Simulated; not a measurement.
# GePt (Pnma): electron–phonon coupling and resistivity, part 2 of 3

Question: is the lattice of GePt (Pnma) stable, and if so, what are its coupling constant and resistivity?

DFT PBE, scalar-relativistic, plane waves, PAW; PAW set soft_1.

So far. Step 3 (Relaxing cell and atoms): The largest force is now 0.0019 eV/Å and the largest stress component 0.013 GPa. Step 4 (Relaxing tightly for phonons): The largest force is now 6.4e-4 eV/Å and the largest stress component 0.0071 GPa, small enough for phonons. The relaxed cell has a, b, c = 5.811, 3.768, 6.163 Å (conventional setting).

**5. Resistivity: q 2×3×2, k 6×9×4, scattering 8×12×8**

Phonons, couplings and the Boltzmann equation in one run.

input.yaml reads:

```yaml
crystal:
  lattice:
    - [5.8106294146, 0.0, 0.0]
    - [0.0, 3.7683646212, 0.0]
    - [0.0, 0.0, 6.1629490459]
  atoms:
    - { symbol: Ge, position: [0.1862134098, 0.25, 0.5891374101] }
    - { symbol: Ge, position: [0.3137865902, 0.75, 0.0891374101] }
    - { symbol: Ge, position: [0.6862134098, 0.25, 0.9108625899] }
    - { symbol: Ge, position: [0.8137865902, 0.75, 0.4108625899] }
    - { symbol: Pt, position: [0.9979138969, 0.25, 0.1921197429] }
    - { symbol: Pt, position: [0.5020861031, 0.75, 0.6921197429] }
    - { symbol: Pt, position: [0.4979138969, 0.25, 0.3078802571] }
    - { symbol: Pt, position: [0.0020861031, 0.75, 0.8078802571] }
kpoints:
  mp_grid: { grid: [6, 9, 4] }
hamiltonian:
  xc: pbe
  pseudopotentials: { kind: paw, paw: { folder: soft_1 } }
scf:
  occupations: { method: methfessel_paxton, width: 0.2 }
output:
  eigenvalues: true
phonons:
  method: dfpt
  qmesh: [2, 3, 2]
  temperatures: { t_max: 1000, t_step: 50 }
  qpath:
    path:
      - [[0.0, 0.0, 0.0], [0.5, 0.0, 0.0], [0.5, 0.5, 0.0], [0.0, 0.5, 0.0], [0.0, 0.0, 0.0], [0.0, 0.0, 0.5], [0.5, 0.0, 0.5], [0.5, 0.5, 0.5], [0.0, 0.5, 0.5], [0.0, 0.0, 0.5]]
      - [[0.5, 0.0, 0.0], [0.5, 0.0, 0.5]]
    npoints: 6
  electrical_resistivity:
    mesh: [8, 12, 8]
    temperatures: [20.0, 50.0, 80.0, 100.0, 150.0, 200.0, 273.0, 300.0, 400.0, 500.0, 600.0, 800.0]
  superconductivity: { mesh: [8, 12, 8] }
```

The run is started by

```
$ dft run input.yaml --threads 16 --pin off --max-ram 92160MiB --backend cuda --events-out ev --progress --plain --runs-dir out --max-vram 78GiB
```

Numbers of over 12 decimals in the logs are rounded to 6 here.

The log of the run:

```text
Warning: phonons: the dynamical matrix that this run interpolates holds no multipole term above the dipole-dipole one, and a site of this crystal is no centre of inversion, so its interpolated transverse optical and acoustic branches and sound speeds can stay off near Gamma, and the density of states and the thermodynamics with them. What a run solves at a wave vector of phonons.qpoints, Gamma apart, where the deck admits one, is free of this, and under fd what a larger phonons.supercell samples
[...]
Crystal: 8 atoms, lattice volume = 134.947 Å³
Basis set: ecut = 420 eV, 2623 PW (Γ), exchange–correlation on 80×60×96 points (8 copies of the dense FFT grid, shifted against one another)
Bands: 77, of which v1, the nominal top of the filled ones, is band 64 counted from 1 (63 counted from 0)
Symmetry: 8 space group operations
k-points: 60 of 216
[...]
SCF iter   1: F=—  HF=-67286.376314 eV  |F-HF|=—  |Δ(HF+E_count)|=         —  Δρ=1.01e-1  dr2=1.86e1  ethr=3.10e-3  ⟨swp⟩=4.9  Hψ=14332  notcnv=0
[...]
SCF iter   2: F=—  HF=-67283.511955 eV  |F-HF|=—  |Δ(HF+E_count)|=    2.86e0  S|Δr|=    0.00e0  Δρ=5.13e-2  dr2=4.94e0  ethr=3.10e-3  ⟨swp⟩=2.0  Hψ=6950  notcnv=0  defer=300
[...]
SCF iter  13: F=-67282.516963 eV  HF=-67282.516963 eV  |F-HF|=1.46e-11  |Δ(HF+E_count)|=  1.46e-11  S|Δr|=    0.00e0  Δρ=3.16e-8  dr2=1.99e-12  ethr=1.00e-12  ⟨swp⟩=10.8  Hψ=20670  notcnv=0
SCF 1 converged in 13 iterations: F = -67282.516963 eV  dr2 = 1.99e-12
[...]
SCF iter   1: F=—  HF=-67282.516421 eV  |F-HF|=—  |Δ(HF+E_count)|=         —  Δρ=4.46e-7  dr2=1.93e-10  ethr=5.85e-8  ⟨swp⟩=3.3  Hψ=25618  notcnv=0
eigensolver tolerance schedule: the retry pair's looser diagonalisation over-reported the residual by 387167.15 of it (diagonalisation noise at an unbounded share of the residual, at the tolerance the schedule requests for it); recorded, not acted on — ethr = c·dr2/N_el stays at c = 1.0e-1
[...]
SCF iter   2: F=—  HF=-67282.516963 eV  |F-HF|=—  |Δ(HF+E_count)|=   5.42e-4  S|Δr|=    0.00e0  Δρ=2.05e-7  dr2=4.02e-11  ethr=1.00e-12  ⟨swp⟩=3.8  Hψ=12556  notcnv=0
[...]
SCF iter   4: F=-67282.516963 eV  HF=-67282.516963 eV  |F-HF|=1.46e-11  |Δ(HF+E_count)|=  4.37e-11  S|Δr|=    0.00e0  Δρ=7.97e-8  dr2=6.27e-12  ethr=1.00e-12  ⟨swp⟩=2.0  Hψ=8451  notcnv=0
SCF 2 converged in 4 iterations: F = -67282.516963 eV  dr2 = 6.27e-12
[...]
SCF 3 converged in 13 iterations: F = -67282.516963 eV  dr2 = 2.00e-12
[...]
SCF converged after 13 iterations
[...]
mean free path at 50 K (of a tensor a third of its trace): 89.9 nm by what each carries, 75.9 by the Fermi surface alone
  Hall coefficient in a weak field at 50 K (a third of the trace): 7.119e-11 m³/C (as a tensor it moves by 28.5 % between the two finest meshes); by each state's relaxation time: 5.034e-11 m³/C; by a constant relaxation time: 6.057e-11 m³/C
[...]
the resistivity times a path that all electrons share, by the Fermi surface of the deck's mesh alone (a third of the trace): 1.845e-15 Ω·m²
  not converged in the mesh (λ; λ_tr; the resistivity at 20 K by 6.18 %; the resistivity at 50 K by 3.77 %; the resistivity at 80 K by 3.54 %; the resistivity at 100 K by 3.47 %; the resistivity at 150 K by 3.33 %; the resistivity at 200 K by 3.24 %; the resistivity at 273 K by 3.25 %; the resistivity at 300 K by 3.31 %; the resistivity at 400 K by 3.59 %; the resistivity at 500 K by 3.88 %; the resistivity at 600 K  [...]
  vibrations of 12 cells: unjudged by the run; compare a larger repeat
  the changes of the potential over all sites missed a rigid shift's by 0.00 % (the site terms' by 0.26 %)
  at the force constants' own smearing the fine mesh and the k-points of their solves give squared frequencies that differ by 14.9 % of the larger at the most, at (0, 0, 0)
--- Superconductivity: potentials and phonons of a 2×3×2 supercell ---
           mesh         λ    ħω_log (meV)  μ* declared at (meV)
         8×12×8    0.3787           9.992               12.310
          4×6×4    0.3450          10.058               12.407
  λ by the species' shares of the modes' patterns: Ge 0.0966, Pt 0.2822
  with the Fermi level up to 29.9 meV (the hardest mode) off, states and modes as they are: density of states 1.0640 to 1.0909 /eV of one spin and cell, λ 0.3717 to 0.3861
  transition temperature on the deck's mesh (K), isotropic and anisotropic, restricted to the Fermi surface (FSR) and over the full bandwidth (FBW), and the last with the density of states resolved in a narrower window:
        μ*   McMillan   Allen–Dynes      iso. FSR      iso. FBW    aniso. FSR    aniso. FBW  narrow window
      0.08      0.576         0.586         0.532         0.531         0.612         0.611          0.611
      0.10      0.351         0.356         0.317         0.316         0.382         0.382          0.382
      0.12      0.192         0.195         0.171         0.171         0.221         0.221          0.221
      0.13      0.135         0.137         0.120         0.120         0.163         0.163          0.163
      0.14      0.091         0.092    none_found    none_found         0.117         0.117          0.117
      0.16      0.035         0.036    none_found    none_found    none_found    none_found     none_found
      0.20      0.002         0.002    none_found    none_found    none_found    none_found     none_found
  none_found: no transition down to 0.1 K
  isotope coefficients −∂ln Tc/∂ln M under μ* = 0.13, the force constants as they are, of the isotropic transitions restricted to the Fermi surface and over the full bandwidth: Ge -0.024 and -0.024, Pt 0.211 and 0.210
  gaps at the Fermi level over the full bandwidth under μ* = 0.1, 0.095 K: 0.032 to 0.084 meV
[...]
not converged in the mesh (λ, the transition temperature): between neighbouring meshes, the two finest first, λ moves by 8.90 % and the anisotropic transition temperature over the full bandwidth at μ* = 0.13 by (not known); converged means that the two finest part by at most 2.00 % and 5.00 %
  vibrations of 12 cells: unjudged by the run; compare a larger repeat
[...]
```

It took 2.3 min on 1 × NVIDIA GB200 with 16 threads of Arm Neoverse V2, shared host; peak memory 7.4 GiB.

Numbers from this step:

| Quantity | Value |
| --- | --- |
| zero point energy | 0.1958 eV/cell |
| share of imaginary modes in the plain interpolation between solved wavevectors | 0 |
| highest frequency, solved or plainly interpolated | 240.3 cm⁻¹ |
| Debye temperature (second moment) | 269 K |
| resistivity at 300 K | 25.58 μΩ cm, mean of the axes |
| coupling constant λ | 0.3787 |
| density of states at the Fermi level | 1.075 states/eV a spin and cell |
| log mean phonon energy ħω_log | 9.992 meV |
| transport coupling constant λ_tr | 0.4616, 0.37, 0.3879 (xx, yy, zz) |
| Drude plasma energy | 4.091, 4.834, 4.119 eV (xx, yy, zz) |
| resistivity times mean free path | 19.16, 16.07, 20.12 × 10⁻¹⁶ Ω m² (xx, yy, zz) |
| second-moment phonon energy ħω₂ | 12.31 meV |

Some points of the scattering mesh along the symmetry lines, up to three branches each (those of largest λ), at most 39 rows; the frequencies are those of the scattering step, which can differ from the solved and plainly interpolated ones; single rows converge slowly. Mode couplings:

| q1 | q2 | q3 | branch | ħω (meV) | λ_q | half width (meV) |
| --- | --- | --- | --- | --- | --- | --- |
| 0.5 | 0.5 | 0 | 1 | 8.29 | 0.0559 | 0.013 |
| 0.5 | 0.5 | 0 | 2 | 8.29 | 0.0559 | 0.013 |
| 0.5 | 0.5 | 0 | 3 | 8.29 | 0.0559 | 0.013 |
| 0.5 | 0.0833 | 0.5 | 1 | 6.17 | 0.0496 | 0.00638 |
| 0.5 | 0.0833 | 0.5 | 2 | 6.17 | 0.0496 | 0.00638 |
| 0.5 | 0.0833 | 0.5 | 9 | 12.39 | 0.0315 | 0.0163 |
| 0 | 0.4167 | 0.5 | 1 | 7.48 | 0.0163 | 0.00309 |
| 0 | 0.4167 | 0.5 | 5 | 10.08 | 0.0221 | 0.00758 |
| 0 | 0.4167 | 0.5 | 6 | 10.08 | 0.0221 | 0.00758 |
| 0.5 | 0 | 0.5 | 1 | 5.94 | 0.0473 | 0.00563 |
| 0.5 | 0 | 0.5 | 2 | 5.94 | 0.0473 | 0.00563 |
| 0.5 | 0 | 0.5 | 9 | 12.43 | 0.0378 | 0.0198 |

By its own test the run is not converged in the mesh. λ = 0.379 and 25.6 μΩ cm at 300 K. By the run's own test λ moves by 9 % between its two finest scattering meshes.

(Continued in part 3 of 3.)

[Logs are printed without paths, hosts, clocks, repeated set-up lines and the standing remarks that a program may print on its own settings, such as how far it seeks lower states.]

[Hosts, paths, dates, database ids (printed as entryN), source tags and the programs' standing remarks are cut or masked in the printed files.]
